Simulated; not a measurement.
# Cost against accuracy in the optics of MoSeS (model structure), part 2 of 2

Settings are changed, step by step, from a base run on MoSeS (model structure). The structure is a model built here, which may or may not match a known phase. The cell given below was relaxed beforehand with the program.

DFT, PBE, plane-wave PAW, default files, scalar-relativistic, independent-particle optical response without local fields.

So far. Step 3 (Settings drawn wide): The strongest peak stays at 5.35 eV, at about the same cost.

### Step 6. Spin-orbit coupling

Does spin-orbit coupling matter here? It needs spinor wave functions, so it costs several times more.

This step: DFT, PBE, plane-wave PAW, default files, with spin-orbit coupling, independent-particle optical response without local fields.

Input file input.yaml:

```yaml
crystal:
  lattice:
    - [3.2246178788, 2.8e-09, 0.0]
    - [1.6123089369, 2.7926010019, 0.0]
    - [0.0, 0.0, 30.1417896375]
  atoms:
    - { symbol: Mo, position: [0.3333333333, 0.3333333333, 0.3134917192] }
    - { symbol: Se, position: [0.6666666667, 0.6666666667, 0.372587518] }
    - { symbol: S, position: [0.0, 0.0, 0.2623132717] }
  periodic: [true, true, false]
kpoints:
  mp_grid: { grid: [12, 12, 1] }
scf:
  occupations: { method: fermi_dirac, width: 0.1 }
hamiltonian:
  xc: pbe
  pseudopotentials: { kind: paw_fr }
magnetization:
  noncollinear: true
  spin_orbit: true
output:
  optics:
    e_range: [0, 12]
    de: 0.05
    sigma: 0.1
    drude_damping: 0.03
    nscf_kmesh: { grid: [22, 22, 1] }
    bands: { spectra_wanted_up_to: 12 }
```

The run is started by

```bash
$ dft run input.yaml --threads 4 --pin off --max-ram 8192MiB --backend cpu --events-out ev --progress --plain --runs-dir out
```

Numbers of over 12 decimals in the logs are rounded to 6 here.

The log of the run:

```text
[...]
Crystal: 3 atoms, lattice volume = 271.429 Å³
Basis set: ecut = 420 eV, 5369 PW (Γ)
Bands: 44, of which v1, the nominal top of the filled ones, is band 36 counted from 1 (35 counted from 0)
[...]
k-points: 19 of 144 (time reversal used)
[...]
SCF 1 converged in 12 iterations: F = -11330.115383 eV  dr2 = 1.43e-12
[...]
SCF converged after 12 iterations
Magnetization: |M| = 0.0000 μB,  M = (+0.0000, +0.0000, +0.0000) μB
[...]
Free energy (F): -11330.115383 eV
[...]
Fermi energy:    -4.858550 eV
[...]
(head of the table of spectra)
# intraband_term = drude
# n_periodic_directions = 2
[...]
# eps1_interband_at_0_completed(xx yy zz) = 25.392441 25.392441 2.907471
# k_sum = mesh_cells
# eps2_relative_error = 0.0006
# drude_weight_relative_error = 0.0041
# eps1_interband_at_0_relative_error = 0.0037
# f_sum_interband_n_eff(xx yy zz) = 20.589818 20.589818 21.041703
# f_sum_interband_n_eff_momentum_only(xx yy zz) = 20.356126 20.356126 20.723850
# fermi_ev = -4.848282
# fermi_mp_grid = 22 22 1
# fermi_mp_shift = 0 0 0
# occupation_method = fermi_dirac
# smearing_width_ev = 1e-1
# drude_damping_ev = 3e-2
[...]
# drude_plasma_energy_ev(xx yy zz) = 1.270734 1.270734 0.000000
# f_sum_intraband_n_eff(xx yy zz) = 0.317871 0.317871 0.000000
# f_sum_n_eff(xx yy zz) = 20.907689 20.907689 21.041703 of n_electrons = 36.000000
```

Elapsed: 26 min, on 4 threads of Arm Neoverse N1, shared host; peak memory 4 GiB.

Numbers from this step:

* strongest absorbance peak: 5.341 eV
* peak absorbance: 17.77 %
* bands summed: 132
* spectra valid up to: 19.90 eV
* electrons in the f-sum: 20.91

The absorbance of the free sheet has structure finer than the step of the table below, so its rows give means over 0.25 eV, whole bins alone (the curve runs from 0.3 to 12 eV). Peaks (eV: height): base run 1.500: 15.3, 3.950: 11.4, 4.400: 17.5, 5.350: 18.2, 7.000: 13.8, 9.050: 17.1, 10.800: 16.4; spin-orbit coupling 1.550: 15.0, 4.400: 17.1, 5.350: 17.7, 6.650: 10.2, 7.000: 13.7, 9.050: 17.0, 10.800: 16.3.

The runs together. Absorbance of the free sheet against photon energy; means over each step:

| photon energy (eV) | base run (%) | spin-orbit coupling (%) |
| --- | --- | --- |
| 0.50 | 6.36 | 6.45 |
| 0.75 | 6.36 | 6.40 |
| 1.00 | 8.33 | 9.06 |
| 1.25 | 13.9 | 13.2 |
| 1.50 | 14.7 | 14.3 |
| 1.75 | 11.4 | 11.8 |
| 2.00 | 10.9 | 10.9 |
| 2.25 | 10.1 | 10.1 |
| 2.50 | 7.07 | 7.13 |
| 2.75 | 6.52 | 6.40 |
| 3.00 | 7.12 | 7.07 |
| 3.25 | 8.83 | 8.78 |
| 3.50 | 8.29 | 8.35 |
| 3.75 | 9.51 | 9.60 |
| 4.00 | 10.8 | 10.9 |
| 4.25 | 12.7 | 12.8 |
| 4.50 | 16.3 | 16.0 |
| 4.75 | 12.1 | 12.1 |
| 5.00 | 12.9 | 12.8 |
| 5.25 | 16.2 | 16.2 |
| 5.50 | 15.6 | 15.4 |
| 5.75 | 13.1 | 13.2 |
| 6.00 | 11.1 | 11.3 |
| 6.25 | 9.00 | 9.11 |
| 6.50 | 9.07 | 8.98 |
| 6.75 | 8.70 | 8.93 |
| 7.00 | 11.6 | 11.7 |
| 7.25 | 7.97 | 7.94 |
| 7.50 | 5.92 | 5.93 |
| 7.75 | 8.46 | 8.44 |
| 8.00 | 6.26 | 6.40 |
| 8.25 | 5.84 | 5.89 |
| 8.50 | 6.47 | 6.43 |
| 8.75 | 11.4 | 11.3 |
| 9.00 | 15.4 | 15.3 |
| 9.25 | 11.9 | 12.1 |
| 9.50 | 10.7 | 10.7 |
| 9.75 | 11.7 | 11.7 |
| 10.00 | 12.8 | 12.8 |
| 10.25 | 15.0 | 15.0 |
| 10.50 | 14.5 | 14.5 |
| 10.75 | 16.1 | 16.0 |
| 11.00 | 15.4 | 15.3 |
| 11.25 | 13.3 | 13.3 |
| 11.50 | 12.4 | 12.4 |
| 11.75 | 12.4 | 12.3 |

The strongest peak hardly moves (5.347 to 5.341 eV), at 8.2 times the base run's time.

### Step 7. Line width, 0.3 eV

The broadening is typed; it stands in for lifetimes and for the finite mesh, and it sets peak heights.

This step: DFT, PBE, plane-wave PAW, default files, scalar-relativistic, independent-particle optical response without local fields.

Changes to input.yaml since step 6:

```diff
@@ -16,6 +16,3 @@
   xc: pbe
-  pseudopotentials: { kind: paw_fr }
-magnetization:
-  noncollinear: true
-  spin_orbit: true
+  pseudopotentials: { kind: paw }
 output:
@@ -24,3 +21,3 @@
     de: 0.05
-    sigma: 0.1
+    sigma: 0.3
     drude_damping: 0.03
```

The log of the run:

```text
[...]
Crystal: 3 atoms, lattice volume = 271.429 Å³
Basis set: ecut = 420 eV, 5369 PW (Γ)
Bands: 22, of which v1, the nominal top of the filled ones, is band 18 counted from 1 (17 counted from 0)
[...]
k-points: 19 of 144 (time reversal used)
[...]
SCF 1 converged in 10 iterations: F = -11328.773338 eV  dr2 = 2.38e-12
[...]
SCF converged after 10 iterations
Free energy (F): -11328.773338 eV
[...]
Fermi energy:    -4.856239 eV
[...]
(head of the table of spectra)
# intraband_term = drude
# n_periodic_directions = 2
[...]
# eps1_interband_at_0_completed(xx yy zz) = 21.087606 21.087606 2.914232
# k_sum = mesh_cells
# eps2_relative_error = 0.0018
# drude_weight_relative_error = 0.0124
# eps1_interband_at_0_relative_error = 0.0075
# f_sum_interband_n_eff(xx yy zz) = 20.760773 20.760773 21.197919
# f_sum_interband_n_eff_momentum_only(xx yy zz) = 20.485681 20.485681 20.843406
# fermi_ev = -4.845004
# fermi_mp_grid = 22 22 1
# fermi_mp_shift = 0 0 0
# occupation_method = fermi_dirac
# smearing_width_ev = 1e-1
# drude_damping_ev = 3e-2
[...]
# drude_plasma_energy_ev(xx yy zz) = 1.272425 1.272425 0.000000
# f_sum_intraband_n_eff(xx yy zz) = 0.318718 0.318718 0.000000
# f_sum_n_eff(xx yy zz) = 21.079490 21.079490 21.197919 of n_electrons = 36.000000
```

The job ended after 2.7 min (4 threads; peak memory 1.6 GiB).

Numbers from this step:

| Item | Value |
| --- | --- |
| strongest absorbance peak | 5.370 eV |
| peak absorbance | 15.66 % |
| bands summed | 70 |
| spectra valid up to | 20.68 eV |
| program's estimate of the k-sum error in Im epsilon | 0.18 % |
| electrons in the f-sum | 21.08 |

The absorbance of the free sheet has structure finer than the step of the table below, so its rows give means over 0.25 eV, whole bins alone (the curve runs from 0.3 to 12 eV). Peaks (eV: height): base run 1.500: 15.3, 3.950: 11.4, 4.400: 17.5, 5.350: 18.2, 7.000: 13.8, 9.050: 17.1, 10.800: 16.4; line width, 0.3 eV 1.450: 14.0, 4.500: 14.7, 5.350: 15.7, 9.050: 13.7, 10.800: 15.5.

The runs together. The absorbance of the free sheet by photon energy; means over each step:

| photon energy (eV) | base run (%) | line width, 0.3 eV (%) |
| --- | --- | --- |
| 0.50 | 6.36 | 6.82 |
| 0.75 | 6.36 | 7.30 |
| 1.00 | 8.33 | 9.22 |
| 1.25 | 13.9 | 12.5 |
| 1.50 | 14.7 | 13.8 |
| 1.75 | 11.4 | 12.4 |
| 2.00 | 10.9 | 11.0 |
| 2.25 | 10.1 | 9.80 |
| 2.50 | 7.07 | 7.95 |
| 2.75 | 6.52 | 6.95 |
| 3.00 | 7.12 | 7.37 |
| 3.25 | 8.83 | 8.27 |
| 3.50 | 8.29 | 8.79 |
| 3.75 | 9.51 | 9.57 |
| 4.00 | 10.8 | 10.9 |
| 4.25 | 12.7 | 13.1 |
| 4.50 | 16.3 | 14.5 |
| 4.75 | 12.1 | 13.5 |
| 5.00 | 12.9 | 13.6 |
| 5.25 | 16.2 | 15.2 |
| 5.50 | 15.6 | 15.2 |
| 5.75 | 13.1 | 13.3 |
| 6.00 | 11.1 | 11.2 |
| 6.25 | 9.00 | 9.64 |
| 6.50 | 9.07 | 9.16 |
| 6.75 | 8.70 | 9.53 |
| 7.00 | 11.6 | 9.86 |
| 7.25 | 7.97 | 8.52 |
| 7.50 | 5.92 | 7.22 |
| 7.75 | 8.46 | 7.28 |
| 8.00 | 6.26 | 6.70 |
| 8.25 | 5.84 | 6.28 |
| 8.50 | 6.47 | 7.71 |
| 8.75 | 11.4 | 11.1 |
| 9.00 | 15.4 | 13.4 |
| 9.25 | 11.9 | 12.6 |
| 9.50 | 10.7 | 11.4 |
| 9.75 | 11.7 | 11.8 |
| 10.00 | 12.8 | 13.0 |
| 10.25 | 15.0 | 14.3 |
| 10.50 | 14.5 | 15.0 |
| 10.75 | 16.1 | 15.5 |
| 11.00 | 15.4 | 15.0 |
| 11.25 | 13.3 | 13.7 |
| 11.50 | 12.4 | 12.6 |
| 11.75 | 12.4 | 12.0 |

The strongest peak goes from 5.35 to 5.37 eV, at about the same cost.

### Step 8. What came out

```
strongest absorbance peak : 5.35 eV
peak absorbance           : 18.2 %
```

**Reading.** In the base run the highest peak of the absorbance, the carriers’ rise at the lowest energies apart, is 18.2 % of normally incident light, at 5.35 eV (E ∥ x, up to 12 eV). The carriers' damping of 0.03 eV is typed, not computed; it shapes the response at the lowest energies. The run has no spin polarisation; magnetic order or correlation, untested here, could change the spectrum. In the base run the cell is 30.1 Å high, and the in-plane polarisability is (ε − 1) times that height over 4π; a run in another cell uses its own height. Bands touch or overlap by little at this level, so the carriers are few and their weight hangs on smearing, mesh and functional. The Fermi-Dirac width of 0.1 eV acts as an electron temperature of 1200 K in the carriers' term.

[Logs are printed without paths, hosts, clocks, repeated set-up lines and the standing remarks that a program may print on its own settings, such as how far it seeks lower states.]

[Hosts, paths, dates, database ids (printed as entryN), source tags and the programs' standing remarks are cut or masked in the printed files.]
